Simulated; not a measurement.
## The substitutional impurity Y_Mg in MgO (Fm-3m) at charge +1

How does the lattice of MgO (Fm-3m) respond to Y_Mg at charge +1, and which states lie at the filling edge? The model is a cell of 54 host atoms with 1 Mg taken out and 1 Y put in.

Main program and level: unnamed code; plane-wave PAW DFT, r2SCAN; relaxation and single points of a defect supercell at fixed charge in a uniform background.

**1. Set-up**

The cell holds 54 atoms: 26 Mg, 27 O and 1 Y. Its edges and angles: a = 8.925 Å, b = 8.925 Å, c = 8.925 Å, α = 60.0°, β = 60.0°, γ = 60.0°. It derives from MgO (space group Fm-3m). Nearest the centre at fractional (0.667, 0.667, 0.333): Y51 at 0.00 Å, O28 at 2.10 Å, O44 at 2.10 Å, O32 at 2.10 Å, O34 at 2.10 Å, O46 at 2.10 Å, O50 at 2.10 Å, Mg9 at 2.98 Å. The cell carries charge +1.

The host's dielectric constants go in as inputs: 3.24 for the electrons alone, 10.37 with the ions, from a response run on this crystal (DFPT, PBEsol) at that run's own cell.

The cell's shortest repeat is 8.9 Å.

**2. Geometry, r2SCAN**

Each atom starts 0.05 Å or so off its site in a random direction: a symmetric start keeps its symmetry, and would miss off-centre moves and Jahn–Teller distortions. Forces are taken at one point at (¼, ¼, ¼). The cell holds 1 electron fewer than the neutral one, with a uniform background that keeps it neutral on the whole.

Input file qp1.relax/input.yaml:

```yaml
crystal:
  lattice:
    - [0.0, 6.31124291, 6.31124291]
    - [6.31124291, 0.0, 6.31124291]
    - [6.31124291, 6.31124291, 0.0]
  atoms:
    - { symbol: Mg, position: [0.0, 0.0, 0.0] }
    - { symbol: O, position: [0.16666667, 0.16666667, 0.16666667] }
    - { symbol: Mg, position: [0.0, 0.0, 0.33333333] }
    - { symbol: O, position: [0.16666667, 0.16666667, 0.5] }
    - { symbol: Mg, position: [0.0, 0.0, 0.66666667] }
    - { symbol: O, position: [0.16666667, 0.16666667, 0.83333333] }
    - { symbol: Mg, position: [0.0, 0.33333333, 0.0] }
    - { symbol: O, position: [0.16666667, 0.5, 0.16666667] }
    - { symbol: Mg, position: [0.0, 0.33333333, 0.33333333] }
    - { symbol: O, position: [0.16666667, 0.5, 0.5] }
    - { symbol: Mg, position: [0.0, 0.33333333, 0.66666667] }
    - { symbol: O, position: [0.16666667, 0.5, 0.83333333] }
    - { symbol: Mg, position: [0.0, 0.66666667, 0.0] }
    - { symbol: O, position: [0.16666667, 0.83333333, 0.16666667] }
    - { symbol: Mg, position: [0.0, 0.66666667, 0.33333333] }
    - { symbol: O, position: [0.16666667, 0.83333333, 0.5] }
    - { symbol: Mg, position: [0.0, 0.66666667, 0.66666667] }
    - { symbol: O, position: [0.16666667, 0.83333333, 0.83333333] }
    - { symbol: Mg, position: [0.33333333, 0.0, 0.0] }
    - { symbol: O, position: [0.5, 0.16666667, 0.16666667] }
    - { symbol: Mg, position: [0.33333333, 0.0, 0.33333333] }
    - { symbol: O, position: [0.5, 0.16666667, 0.5] }
    - { symbol: Mg, position: [0.33333333, 0.0, 0.66666667] }
    - { symbol: O, position: [0.5, 0.16666667, 0.83333333] }
    - { symbol: Mg, position: [0.33333333, 0.33333333, 0.0] }
    - { symbol: O, position: [0.5, 0.5, 0.16666667] }
    - { symbol: Mg, position: [0.33333333, 0.33333333, 0.33333333] }
    - { symbol: O, position: [0.5, 0.5, 0.5] }
    - { symbol: Mg, position: [0.33333333, 0.33333333, 0.66666667] }
    - { symbol: O, position: [0.5, 0.5, 0.83333333] }
    - { symbol: Mg, position: [0.33333333, 0.66666667, 0.0] }
    - { symbol: O, position: [0.5, 0.83333333, 0.16666667] }
    - { symbol: Mg, position: [0.33333333, 0.66666667, 0.33333333] }
    - { symbol: O, position: [0.5, 0.83333333, 0.5] }
    - { symbol: Mg, position: [0.33333333, 0.66666667, 0.66666667] }
    - { symbol: O, position: [0.5, 0.83333333, 0.83333333] }
    - { symbol: Mg, position: [0.66666667, 0.0, 0.0] }
    - { symbol: O, position: [0.83333333, 0.16666667, 0.16666667] }
    - { symbol: Mg, position: [0.66666667, 0.0, 0.33333333] }
    - { symbol: O, position: [0.83333333, 0.16666667, 0.5] }
    - { symbol: Mg, position: [0.66666667, 0.0, 0.66666667] }
    - { symbol: O, position: [0.83333333, 0.16666667, 0.83333333] }
    - { symbol: Mg, position: [0.66666667, 0.33333333, 0.0] }
    - { symbol: O, position: [0.83333333, 0.5, 0.16666667] }
    - { symbol: Mg, position: [0.66666667, 0.33333333, 0.33333333] }
    - { symbol: O, position: [0.83333333, 0.5, 0.5] }
    - { symbol: Mg, position: [0.66666667, 0.33333333, 0.66666667] }
    - { symbol: O, position: [0.83333333, 0.5, 0.83333333] }
    - { symbol: Mg, position: [0.66666667, 0.66666667, 0.0] }
    - { symbol: O, position: [0.83333333, 0.83333333, 0.16666667] }
    - { symbol: "Y", position: [0.66666667, 0.66666667, 0.33333333] }
    - { symbol: O, position: [0.83333333, 0.83333333, 0.5] }
    - { symbol: Mg, position: [0.66666667, 0.66666667, 0.66666667] }
    - { symbol: O, position: [0.83333333, 0.83333333, 0.83333333] }
  host:
    repeats: [3, 3, 3]
    atoms:
      - { symbol: Mg, position: [0.0, 0.0, 0.0] }
      - { symbol: O, position: [0.5, 0.5, 0.5] }
total_charge: 1
basis:
  ecutwfc: 500
  xc_grid: 2
hamiltonian:
  xc: r2scan
  pseudopotentials: { kind: paw, paw: { folder: soft_1 } }
kpoints:
  mp_grid: { grid: [1, 1, 1], shift: [0.25, 0.25, 0.25] }
scf:
  occupations: { method: fixed }
  max_iter: 100
output:
  forces: true
  charged_corrections:
    epsilon: 3.24
    static_epsilon: 10.37
    defect_position: [0.666667, 0.666667, 0.333333]
relax:
  f_tol: 0.02
  max_steps: 80
  random_displacement: { amplitude: 0.05, seed: 942 }
checkpoint:
  write: "../qp1.relax.run"
  compress: false
  write_wavefunctions: true
  write_every: 100000
```

Command:

```sh
dft run input.yaml --threads 4 --pin off --max-ram 7536MiB --backend cpu --events-out ev --progress --plain --runs-dir out
```

Numbers of over 12 decimals in the logs are rounded to 6 here.

The log of the run:

```text
[... repeated set-up lines and file paths are left out, and long positions are rounded to six places ...]
Engine: dft, aarch64-unknown-linux-gnu
Pseudopotentials: kind: paw
Pseudopotential: Mg, paw, valence charge 10, recommended cutoff 500 eV (meta_gga), soft_1/Mg.paw
Pseudopotential: O, paw, valence charge 6, recommended cutoff 500 eV (meta_gga), soft_1/O.paw
Pseudopotential: Y, paw, valence charge 11, recommended cutoff 500 eV (meta_gga), soft_1/Y.paw
Functional definition: r2SCAN
  parameter k0 = 0.174
  parameter k1 = 0.065
  parameter a1 = 4.9479
  exchange = r2scan_x(k0 = k0, k1 = k1, a1 = a1)
  correlation = r2scan_c
Crystal: 54 atoms, lattice volume = 502.776 Å³
Basis set: ecut = 500 eV, 12675 PW (Γ), exchange–correlation on 144×144×144 points (8 copies of the dense FFT grid, shifted against one another)
Bands: 270, of which v1, the nominal top of the filled ones, is band 216 counted from 1 (215 counted from 0)
Symmetry: 1 space group operations
k-points: 1
Non-local potential: Mg, projectors of the file, l = 0: 3, l = 1: 2, l = 2: 1
Non-local potential: O, projectors of the file, l = 0: 2, l = 1: 2, l = 2: 1
Non-local potential: Y, projectors of the file, l = 0: 3, l = 1: 2, l = 2: 2, l = 3: 1
PAW form: soft (Blöchl's): semilocal exchange-correlation on the pseudo side does not see the compensation charge
PAW frozen core: Mg, regenerated for the run's functional (the file was generated under x = pbe(κ = 0.804, μ = 0.219515), c = pbe(β = 0.066725))
PAW frozen core: O, regenerated for the run's functional (the file was generated under x = pbe(κ = 0.804, μ = 0.219515), c = pbe(β = 0.066725))
PAW frozen core: Y, regenerated for the run's functional (the file was generated under x = pbe(κ = 0.804, μ = 0.219515), c = pbe(β = 0.066725))
PAW one-centre angular grid: Mg, 302 points (default); XC on 224 Gauss nodes
PAW one-centre angular grid: O, 302 points (default); XC on 160 Gauss nodes
PAW one-centre angular grid: Y, 590 points (default); XC on 160 Gauss nodes
Initial density: superposition of atomic densities (chi_scale 0.1, normalization cell, long waves kept (reshape's long-wave potential 0.05 eV rms))
Initial wavefunctions: pseudopotential atomic-orbital guess
Functional: x = r2scan, c = r2scan; τ floored in thin density (d = 2e-4 eV/Å³)
SCF iter   1: F=—  HF=-69386.233745 eV  |F-HF|=—  |Δ(HF+E_count)|=         —  Δρ=8.38e-2  dr2=2.04e1  dr2_τ=2.16e0  ethr=3.10e-3  ⟨swp⟩=5.0  Hψ=764  notcnv=0  defer=50
preconditioner: auto → Resta (q_TF=auto, 2.660 Å⁻¹)  ε∞=3.0  [insulator: Δε(μ)=5.322 eV  Ē_g=17.236 eV  n_scr=168 (ndim 8)  ℏωp=24.7 eV  f_vac=0.000  ε∞_Penn≈3.0]
SCF iter   2: F=—  HF=-69392.508493 eV  |F-HF|=—  |Δ(HF+E_count)|=    6.27e0  Δρ=4.25e-2  dr2=5.83e0  dr2_τ=2.75e-1  ethr=3.10e-3  ⟨swp⟩=3.0  Hψ=485  notcnv=0  defer=50
SCF iter   3: F=—  HF=-69396.329895 eV  |F-HF|=—  |Δ(HF+E_count)|=    3.82e0  Δρ=9.32e-3  dr2=2.42e-1  dr2_τ=2.83e-2  ethr=1.35e-3  ⟨swp⟩=3.0  Hψ=415  notcnv=0  defer=51
SCF iter   4: F=—  HF=-69396.529644 eV  |F-HF|=—  |Δ(HF+E_count)|=   2.00e-1  Δρ=3.11e-3  dr2=3.83e-2  dr2_τ=4.92e-3  ethr=5.60e-5  ⟨swp⟩=2.0  Hψ=329  notcnv=0  defer=51
SCF iter   5: F=—  HF=-69396.525293 eV  |F-HF|=—  |Δ(HF+E_count)|=   4.35e-3  Δρ=7.85e-4  dr2=1.51e-3  dr2_τ=1.57e-4  ethr=8.86e-6  ⟨swp⟩=2.0  Hψ=331  notcnv=0  defer=52
SCF iter   6: F=—  HF=-69396.528280 eV  |F-HF|=—  |Δ(HF+E_count)|=   2.99e-3  Δρ=1.47e-4  dr2=6.83e-5  dr2_τ=8.46e-6  ethr=3.50e-7  ⟨swp⟩=2.0  Hψ=383  notcnv=0  defer=52
SCF iter   7: F=-69396.528309 eV  HF=-69396.528312 eV  |F-HF|=2.39e-6  |Δ(HF+E_count)|=   3.13e-5  Δρ=5.44e-5  dr2=9.34e-6  dr2_τ=1.37e-6  ethr=2.31e-9  ⟨swp⟩=4.0  Hψ=817  notcnv=0
SCF 1 converged in 7 iterations: F = -69396.528309 eV  dr2 = 9.34e-6
  greatest PAW one-centre occupation: 1.000 electrons in one spin orbital (limit 2), on the Mg atom at site 40 (counted from 0), in its partial waves of l = 0
relax step   1: F+E_penalty+E_count = -69396.52830928 eV  Δ(F+E_penalty+E_count) = +0.000e0 eV  max|allowed force component| = 2.289e0 eV/Å  Δτ_max = 0.0000 Å  (7 SCF iters, dr2 threshold 1.00e-5 eV, accepted)
[... the SCF cycles and remarks between the steps are left out from here to the last step ...]
relax step   2: F+E_penalty+E_count = -69397.79464479 eV  Δ(F+E_penalty+E_count) = -1.266e0 eV  max|allowed force component| = 7.227e-1 eV/Å  Δτ_max = 0.1036 Å  (6 SCF iters, dr2 threshold 1.00e-4 eV, accepted)
relax step   3: F+E_penalty+E_count = -69398.17202985 eV  Δ(F+E_penalty+E_count) = -3.774e-1 eV  max|allowed force component| = 2.357e-2 eV/Å  Δτ_max = 0.0608 Å  (6 SCF iters, dr2 threshold 3.26e-5 eV, accepted)
relax step   4: F+E_penalty+E_count = -69398.17203094 eV  Δ(F+E_penalty+E_count) = -1.093e-6 eV  max|allowed force component| = 2.363e-2 eV/Å  Δτ_max = 0.0000 Å  (3 SCF iters, accepted)
SCF iter   1: F=—  HF=-69398.172014 eV  |F-HF|=—  |Δ(HF+E_count)|=         —  Δρ=2.51e-4  dr2=2.44e-4  dr2_τ=2.72e-3  ethr=8.26e-7  ⟨swp⟩=4.0  Hψ=477  notcnv=0  defer=52
SCF iter   2: F=—  HF=-69398.171905 eV  |F-HF|=—  |Δ(HF+E_count)|=   1.09e-4  Δρ=1.40e-4  dr2=8.15e-5  dr2_τ=4.82e-6  ethr=5.65e-8  ⟨swp⟩=2.0  Hψ=399  notcnv=0  defer=50
SCF iter   3: F=—  HF=-69398.172504 eV  |F-HF|=—  |Δ(HF+E_count)|=   5.99e-4  Δρ=3.59e-5  dr2=3.42e-6  dr2_τ=8.95e-7  ethr=1.89e-8  ⟨swp⟩=2.0  Hψ=434  notcnv=0  defer=50
SCF iter   4: F=—  HF=-69398.172504 eV  |F-HF|=—  |Δ(HF+E_count)|=   9.88e-7  Δρ=1.61e-5  dr2=5.62e-7  dr2_τ=6.86e-8  ethr=7.92e-10  ⟨swp⟩=2.0  Hψ=328  notcnv=0  defer=50
SCF iter   5: F=—  HF=-69398.172505 eV  |F-HF|=—  |Δ(HF+E_count)|=   4.02e-7  Δρ=5.62e-6  dr2=1.07e-7  dr2_τ=1.47e-8  ethr=2.31e-11  ⟨swp⟩=4.0  Hψ=817  notcnv=0
SCF iter   6: F=-69398.172505 eV  HF=-69398.172505 eV  |F-HF|=3.35e-10  |Δ(HF+E_count)|=   1.13e-8  Δρ=1.05e-6  dr2=2.77e-9  dr2_τ=3.79e-10  ethr=2.31e-11  ⟨swp⟩=4.0  Hψ=794  notcnv=0
SCF 5 converged in 6 iterations: F = -69398.172505 eV  dr2 = 2.77e-9
relax step   5: F+E_penalty+E_count = -69398.17250490 eV  Δ(F+E_penalty+E_count) = -4.740e-4 eV  max|allowed force component| = 4.829e-3 eV/Å  Δτ_max = 0.0034 Å  (6 SCF iters, accepted)
NSCF: frozen V_eff on 1 k-points
the band table was solved once a step of the walk had ended and its energy, with any forces and stress, was formed, with the checks that follow a solve (1132 applications of the Hamiltonian). They found nothing against the state; [...]
iter 1 solved again at ethr=1.00e-12 eV; its pass at ethr=3.10e-3 eV (dr2=2.73e-9 eV) is discarded
SCF iter   1: F=—  HF=-69398.172505 eV  |F-HF|=—  |Δ(HF+E_count)|=         —  Δρ=1.05e-6  dr2=2.77e-9  dr2_τ=3.79e-10  ethr=1.00e-12  ⟨swp⟩=2.0  Hψ=935  notcnv=0
SCF iter   2: F=-69398.172505 eV  HF=-69398.172505 eV  |F-HF|=2.91e-10  |Δ(HF+E_count)|=  8.15e-10  Δρ=4.94e-7  dr2=5.42e-10  dr2_τ=6.53e-11  ethr=1.00e-12  ⟨swp⟩=2.0  Hψ=490  notcnv=0
SCF 6 converged in 2 iterations: F = -69398.172505 eV  dr2 = 5.42e-10
NSCF: frozen V_eff on 1 k-points
the band table was solved once a step of the walk had ended and its energy, with any forces and stress, was formed, with the checks that follow a solve (789 applications of the Hamiltonian). They found nothing against the state; [...]
SCF converged after 2 iterations
Free energy (F): -69398.172505 eV
Harris-Foulkes:  -69398.172505 eV  (|F-HF|=2.91e-10)
Internal energy: -69398.172505 eV  (E = F + TS)
E sigma→0 (E₀):  -69398.172505 eV
Fermi energy:    8.035192 eV
--- Per-component energies (eV) ---
  E_band       = -8066.572944
  E_kinetic    = 6855.261523
  E_local      = -44577.349555  (includes V_loc(G=0)·N_el)
  E_nonlocal   = 6489.895435
  E_hartree    = 14849.698828
  E_xc         = -2811.307446
  E_vxc        = -4028.596463  (∫ρ·V_xc dr)
  E_paw        = -15196.268076  (= ΣΔE_a)
  E_vpaw       = -2759.717389  (= ΣTr[D̂ρ^β])
  E_aug_tail   = 0.007495  (compensation charges beyond the density's cutoff)
  E_vtau       = 254.528512  (kinetic-family band-sum trace: ∫τ·v_τ [+ j·A + Jᵃ·Aᵃ] dr)
  E_ewald      = -35006.412937
  E_core_change = -1.697773  (= ΣΔE_core)
  E_smearing   = -0.000000  (= −TS)
  E_closure    = -0.000000  (closes the sum)
  E_deformation_potential = 18.912815  (in the stress; not in F)
  Σ components = -69398.172505   (vs F -69398.172505, Δ=0.00e0)
--- Forces (eV/Å), atoms counted from 1 ---
  atom   1  Mg     0.00101889     0.00156311     0.00273070
  atom   2  O      0.00240533     0.00285928     0.00082661
  [... 25 atoms left out ...]
  atom  28  O     -0.00060356    -0.00075073     0.00434588
  [... 3 atoms left out ...]
  atom  32  O     -0.00023993     0.00435145    -0.00040944
  [... 1 atom left out ...]
  atom  34  O     -0.00247287     0.00088896     0.00113570
  atom  35  Mg     0.00145868     0.00095353    -0.00179866
  [... 8 atoms left out ...]
  atom  44  O      0.00382017    -0.00002638    -0.00017025
  [... 1 atom left out ...]
  atom  46  O     -0.00094001    -0.00195464     0.00011873
  atom  47  Mg     0.00035347     0.00181322    -0.00110742
  [... 2 atoms left out ...]
  atom  50  O     -0.00055471     0.00034515    -0.00324013
  atom  51  Y     -0.00175729     0.00095113     0.00055551
  [... 1 atom left out ...]
  atom  53  Mg    -0.00037699     0.00031735     0.00323551
  [... 1 atom left out ...]
  max |Σ_I F_I| component: 1.49e-2 eV/Å
--- Charged-cell corrections in eV (Makov–Payne, q = +1.000 e, ε = 10.370) ---
  F (periodic)     = -69398.172505  (uncorrected; the corrections below are reported, never added to it)
  E_corr1          = +0.252188  (monopole, q²α_M/2εL)
  F Makov-Payne    = -69397.920317  (F + E_corr1; no measured alignment; for a localised charge, not one spread in a band: unchecked)
  no potential alignment in this run, which stands beside a crystal: run the host's input off dft write-host-input, and read the two finished runs by dft place-levels (neither reads a slab, a wire or a sheet, whose cell leaves a vacuum)
--- Band table (eV) ---
  k-point 0: bands = ["-66.8405", "-66.8389", "-66.8388", "-66.8380", [... 262 left out ...] "21.5898", "21.6400", "21.6401", "21.6429"]
--- Relaxed structure (5 steps of the walk, 5 accepted, 0 SCFs on fresh bases) ---
  F+E_penalty+E_count = -69398.17250490 eV   max|allowed force component| = 4.829e-3 eV/Å
  atoms:
    - { symbol: Mg, position: [0.002770, 0.000973, -0.001816] }
    - { symbol: O, position: [0.167683, 0.165915, 0.166208] }
    [... 25 atoms left out ...]
    - { symbol: O, position: [0.494640, 0.492892, 0.506562] }
    [... 3 atoms left out ...]
    - { symbol: O, position: [0.494638, 0.839260, 0.160185] }
    [... 1 atom left out ...]
    - { symbol: O, position: [0.494364, 0.838998, 0.506302] }
    - { symbol: Mg, position: [0.327334, 0.665942, 0.673624] }
    [... 8 atoms left out ...]
    - { symbol: O, position: [0.840994, 0.492902, 0.160195] }
    [... 1 atom left out ...]
    - { symbol: O, position: [0.840727, 0.492663, 0.506300] }
    - { symbol: Mg, position: [0.667710, 0.325572, 0.673590] }
    [... 2 atoms left out ...]
    - { symbol: O, position: [0.840732, 0.839006, 0.159945] }
    - { symbol: Y, position: [0.667669, 0.665966, 0.333252] }
    [... 1 atom left out ...]
    - { symbol: Mg, position: [0.667648, 0.665896, 0.673713] }
    [... 1 atom left out ...]
```

Elapsed: 48 s, on 4 threads of Arm Neoverse V2, shared host; peak memory 1.5 GiB; 3 min of CPU time.

Relaxation path:

| step | energy less that of the first step (eV) | largest force component (eV/Å) |
| --- | --- | --- |
| 1 | 0.0000 | 2.2886 |
| 2 | -1.2663 | 0.7227 |
| 3 | -1.6437 | 0.0236 |
| 4 | -1.6437 | 0.0236 |
| 5 | -1.6442 | 0.0048 |

The atoms that moved most (Å, from the sites as typed, ahead of the random displacement, the mean shift of all atoms taken out):

| atom | dx | dy | dz | length |
| --- | --- | --- | --- | --- |
| O32 | 0.002 | -0.081 | 0.002 | 0.081 |
| O34 | 0.081 | -0.002 | -0.002 | 0.081 |
| O28 | 0.002 | 0.002 | -0.081 | 0.081 |
| O50 | -0.001 | -0.002 | 0.081 | 0.081 |
| O44 | -0.080 | 0.001 | 0.002 | 0.081 |
| O46 | -0.001 | 0.080 | -0.002 | 0.080 |
| Mg33 | 0.001 | -0.045 | -0.045 | 0.063 |
| Mg53 | 0.045 | 0.045 | -0.001 | 0.063 |

The largest force component ends at 0.0048 eV/Å, within the tolerance of 0.02 eV/Å. The energy fell by 1.64 eV, counted from the randomly displaced start.

Neighbours of Y51 at the end:

| atom | distance (Å) |
| --- | --- |
| O34 | 2.184 |
| O32 | 2.184 |
| O28 | 2.184 |
| O50 | 2.184 |
| O46 | 2.184 |
| O44 | 2.184 |
| Mg21 | 3.038 |
| Mg35 | 3.038 |
| Mg47 | 3.038 |
| Mg37 | 3.038 |
| Mg9 | 3.038 |
| Mg13 | 3.038 |
| Mg33 | 3.038 |
| Mg39 | 3.038 |
| Mg49 | 3.038 |
| Mg45 | 3.038 |

[end of part 1 of 2]

[Logs are printed without paths, hosts, clocks, repeated set-up lines and the standing remarks that a program may print on its own settings, such as how far it seeks lower states.]

[Hosts, paths, dates, database ids (printed as entryN), source tags and the programs' standing remarks are cut or masked in the printed files.]

[A defect's name tells the site on which it was built; relaxed atoms can leave that site.]

[For some hosts the program warned that the k-mesh of the response run may be too coarse for force constants and the static dielectric constant; such warnings are not shown here.]
